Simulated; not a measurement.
The compound is Li2CrCl4 (C2/m).

Symmetry: C2/m, No. 12, monoclinic system. Conventional cell: a = 7.487 Å, b = 10.154 Å, c = 3.798 Å, α = 90.00°, β = 95.47°, γ = 90.00°. Nearest to Li lie 6 Cl at 2.54 to 2.79 Å. Cr has 6 Cl at 2.40 to 2.85 Å nearest. Cl has 2 Cr at 2.40 to 2.85 Å and 2 Li at 2.54 Å nearest. Nearest to Cl lie 1 Cr at 2.40 Å and 4 Li at 2.54 to 2.79 Å. Farther neighbours and most contacts between anions are not listed.

```xyz
7
Lattice="2.6097 5.0772 2.6840 2.6097 -5.0772 2.6840 2.4579 0.0000 -2.8952" Properties=species:S:1:pos:R:3 pbc="T T T"
Li    2.5338   -2.5386   -0.1056
Li    2.5338    2.5386   -0.1056
Cr    0.0000    0.0000    0.0000
Cl    2.4030    0.0000   -0.0463
Cl    2.6097   -2.6730    2.6840
Cl    5.2742    0.0000    2.5191
Cl    2.6097    2.6730    2.6840
```

The cell and positions are those that the Materials Project relaxed with its own functionals (PBE, PBE+U or r2SCAN), kept fixed. The program's search for lower electronic states was switched off, so nothing shows that the state found is the lowest. PAW set soft_2, made with PBE.

A constrained-RPA run (non-magnetic LDA; Cr d, bands v2 to c3, 2×2×4 mesh, medium accuracy) builds 5 functions on bands 1.9 eV wide, with 4.0 electrons in the window. The bare on-site interaction is 17.2 eV and the bare J 0.56 eV.

**Question.** What U and J survive the screening?

On the Cr d shell, U = 4.57 eV (27 % of the bare value), U′ = 3.65 eV, J = 0.45 eV.

The parent state is non-magnetic and the interaction static (zero frequency); U depends on the window and the orbitals, so it belongs to this model alone. Coarse meshes can leave U off its limit, most where the target bands are metallic.

Run time: 92 s on 4 threads of Arm Neoverse V2, shared host (SCF and constrained RPA, LDA, Li2CrCl4, 7 atoms, k-mesh 4×4×6, cutoff 420 eV, screening k-mesh 2×2×4).

[Paths, hosts, dates, memory and timing lines, banners, echoed tables and standing remarks are left out of the program output.]

[Logs are printed without paths, hosts, clocks, repeated set-up lines and the standing remarks that a program may print on its own settings, such as how far it seeks lower states.]

[Runs of the session that timed out or met a known fault of the program may be left out.]

[Hosts, paths, dates, database ids (printed as entryN), source tags and the programs' standing remarks are cut or masked in the printed files.]
